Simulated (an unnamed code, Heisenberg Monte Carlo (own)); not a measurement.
# From J_ij to an ordering temperature, by hand: Cr2CdSe4

Given the computed couplings of Cr2CdSe4, work out by hand what they imply, and check the program's own numbers.

Program: the unnamed code. Level of theory: PBE with U = 3.5 eV on Cr d; plane-wave spin-polarised DFT, collinear, default PAW files, exchange couplings from one run's states. Results are calculated unless marked as measured.

**What experiment says.**

For CdCr2Se4, spinel (bulk crystal), “Experimental band structure of the nearly half-metallic CuCr2Se4: An optical and magneto-optical study” (2009, arxiv:0907.5087) quotes earlier work: ordering temperature (ferromagnetic Curie temperature) 129 K [Literature value quoted in the introduction].

### 1. The starting structure

It takes space group Fd-3m (No. 227, cubic). Conventional cell: a = 10.740 Å, b = 10.740 Å, c = 10.740 Å, α = 90.00°, β = 90.00°, γ = 90.00°. Nearest to Cr lie 6 Se at 2.54 Å. Nearest to Cd lie 4 Se at 2.59 Å. Nearest to Se lie 3 Cr at 2.54 Å and 1 Cd at 2.59 Å. Farther neighbours and most contacts between anions are not listed.

### 2. What the run gave

input.yaml

```yaml
crystal:
  lattice:
    - [0.0, 5.37, 5.37]
    - [5.37, 0.0, 5.37]
    - [5.37, 5.37, 0.0]
  atoms:
    - { symbol: Cr, position: [0.625, 0.625, 0.625], spin: 3.1 }
    - { symbol: Cr, position: [0.125, 0.625, 0.625], spin: 3.1 }
    - { symbol: Cr, position: [0.625, 0.625, 0.125], spin: 3.1 }
    - { symbol: Cr, position: [0.625, 0.125, 0.625], spin: 3.1 }
    - { symbol: Cd, position: [0.0, 0.0, 0.0] }
    - { symbol: Cd, position: [0.25, 0.25, 0.25] }
    - { symbol: Se, position: [0.3894, 0.3894, 0.3894] }
    - { symbol: Se, position: [0.4182, 0.8606, 0.8606] }
    - { symbol: Se, position: [0.3894, 0.3894, 0.8318] }
    - { symbol: Se, position: [0.8606, 0.4182, 0.8606] }
    - { symbol: Se, position: [0.8318, 0.3894, 0.3894] }
    - { symbol: Se, position: [0.8606, 0.8606, 0.8606] }
    - { symbol: Se, position: [0.3894, 0.8318, 0.3894] }
    - { symbol: Se, position: [0.8606, 0.8606, 0.4182] }
magnetization:
  spin_polarized: true
kpoints:
  mp_grid: { grid: [6, 6, 6] }
  band_path:
    path:
      - [0.0, 0.0, 0.0]
      - [0.5, 0.0, 0.5]
      - [0.625, 0.25, 0.625]
      - [0.375, 0.375, 0.75]
      - [0.0, 0.0, 0.0]
      - [0.5, 0.5, 0.5]
      - [0.5, 0.25, 0.75]
    npoints: 11
hamiltonian:
  xc: pbe
  hubbard:
    sites: [{ species: Cr, l: d, u_eff: 3.5, starting_ns: occupation_matrices }]
scf:
  occupations: { method: fermi_dirac, width: 0.1 }
  lower_state_search: "off"
output:
  write_bands: true
  eigenstates:
    nscf_kmesh: { grid: [6, 6, 6] }
    top_band: c224
    exchange_couplings: { magnetic: [{ species: Cr }] }
checkpoint:
  read: ground.run
```

On the command line:

```
dft run input.yaml --threads 8 --pin off --max-ram 15360MiB --backend cpu --events-out ev --progress --plain --runs-dir out
```

Numbers of over 12 decimals in the logs are rounded to 6 here.

What it wrote:

```text
[...]
k-point 1 ↑: bands = [... 108 lower, 7.5290, 7.5659, 7.6063, 7.6063, 8.0706, 8.0706, 8.1412, 9.0956, ... 27 higher]
  k-point 2 ↑: bands = [... 108 lower, 7.4365, 7.7115, 7.7115, 7.7181, 8.2622, 8.2793, 8.3432, 8.3432, ... 27 higher]
  k-point 15 ↓: bands = [... 108 lower, 12.4803, 12.4803, 12.6703, 12.6703, 12.9299, 12.9299, 13.0010, 13.0010, ... 27 higher]
Occupation matrices written to <dir>
[key lines of the parts left out:]
SCF converged after 12 iterations
Magnetization: 12.0054 μB (118.0027 up, 105.9973 down)
Free energy (F): -73772.555109 eV
Fermi energy:    9.807914 eV
```

Wall time 31 min (8 threads of Arm Neoverse V2, shared host); peak memory 7.7 GiB.

This run about the ferromagnetic state, at constrained moments, gave the couplings below. The convention is E = −Σ J_ij e_i·e_j over ordered pairs of unit vectors, so every pair counts twice and J > 0 favours parallel moments. The Cr atoms that carry the moments see the same couplings, so one of them stands for all; s is +1 for neighbours whose moment is parallel in this state and −1 for opposed ones.

```csv
distance (Å),neighbours z,s,J (meV)
3.80,6,+1,9.02
6.58,12,+1,0.0958
7.59,6,+1,-0.623
7.59,6,+1,-0.524
```

Shells beyond 7.59 Å are left out: from this cut on the running sum stays, over the next shells, within 2.5 % of the sum out to 10.7 Å, so closeness to the program's value is partly built in; the exercise shows the formula.

### 3. Mean-field temperature

Replace the neighbours of one spin by their thermal mean, ⟨e_j⟩ = s_j m ẑ. Since each pair enters the energy twice, the spin feels E = −h e_z with h = 2 J₀ m and J₀ = Σ z s J. A classical unit vector in this field has m = L(h/k_BT), and the Langevin function starts as L(x) ≈ x/3. A solution with m ≠ 0 first appears where 2 J₀/(3 k_BT) = 1.

| distance (Å) | z × s × J | term (meV) | running J₀ (meV) | 2 J₀/3k_B (K) |
| --- | --- | --- | --- | --- |
| 3.80 | 6 × (+1) × (9.02) | 54.1 | 54.1 | 419 |
| 6.58 | 12 × (+1) × (0.0958) | 1.15 | 55.3 | 428 |
| 7.59 | 6 × (+1) × (-0.623) | -3.74 | 51.5 | 399 |
| 7.59 | 6 × (+1) × (-0.524) | -3.14 | 48.4 | 374 |

With k_B = 0.08617 meV/K: T = 2 × 48.39 / (3 × 0.08617) = 374 K. The program, summing all shells, gives 374 K.

### 4. Energies of other orders

The energy of a collinear order is −Σ z s J a spin, with the signs s of that order. Summed by program over every pair out to 10.7 Å, against the free energies of self-consistent runs at a smearing of 0.1 eV (meV a magnetic atom, above «ferro ++++»; q in fractions of the reciprocal vectors of the smallest cell):

| typed order | from the couplings | self-consistent | largest moment (μB) |
| --- | --- | --- | --- |
| ferri +++− | 54.9 | 53.0 | 3.11 |
| antiferro ++−− | 73.2 | 70.6 | 3.08 |

### 5. What came out

```
J₀ from the table                     : 48.4 meV
mean-field temperature by hand        : 374 K
mean-field temperature of the program : 374 K
```

What this shows: The table gives J₀ = 48.4 meV and a mean-field temperature of 374 K, 0.17 % from the program's value. Summed by distance, the neighbours at 3.80 Å support the order most, with 54.1 meV. The negative terms, 2 of 4, work against the order and lower J₀ by 6.88 meV together. The couplings miss the energies of the other orders by up to 4 %; leaving out the last 1 Å of pairs moves the sums by up to 0.164 meV. Fluctuations lower the estimate: 175 K by Tyablikov, 195 K by Monte Carlo (own code), smoothed heat-capacity peak and 212 K by its susceptibility peak, against 374 K in mean field. Possible causes of the miss against experiment: the U used is a customary value.

What this leaves open: The temperatures are classical; the common factor (S+1)/S = 1.7 would raise each of them and widen every miss. On simple test lattices, Monte Carlo cells of this size put the heat-capacity peak about 5 % under the transition. This exercise is set only for crystals whose listed pairs give the program's mean-field value within 4 %, so that agreement is no test of the method. Temperatures are for classical spins of fixed length. The cell is a database entry; whether it is the phase that this substance takes at low temperature was not checked, so the results belong to this structure alone. The program's own search for lower states was off in the run that this rests on.

Computed beside measured:

| quantity | measured | mean field, by hand | Tyablikov | Monte Carlo (own code), smoothed heat-capacity peak | its susceptibility peak |
| --- | --- | --- | --- | --- | --- |
| ordering temperature (K) | 129 | 374 (+190.2 %) | 175 (+35.4 %) | 195 (+51.5 %) | 212 (+64.7 %) |

Measured values from arxiv:0907.5087 (2009).

**Verdict.** For the ordering temperature, of the levels listed nearest comes Tyablikov (+35.4 %, a clear miss) and farthest mean field, by hand (+190.2 %, a clear miss). No cell relaxation is part of this session.

[Logs and program files are shortened in this print: banners, set-up blocks, solver, clock and traceback lines can be left out without a mark of their own.]

[Logs are printed without paths, hosts, clocks, repeated set-up lines and the standing remarks that a program may print on its own settings, such as how far it seeks lower states.]

[Hosts, paths, dates, database ids (printed as entryN), source tags and the programs' standing remarks are cut or masked in the printed files.]

[Where a cell is said to come from a database of computed structures, the database is the Materials Project.]
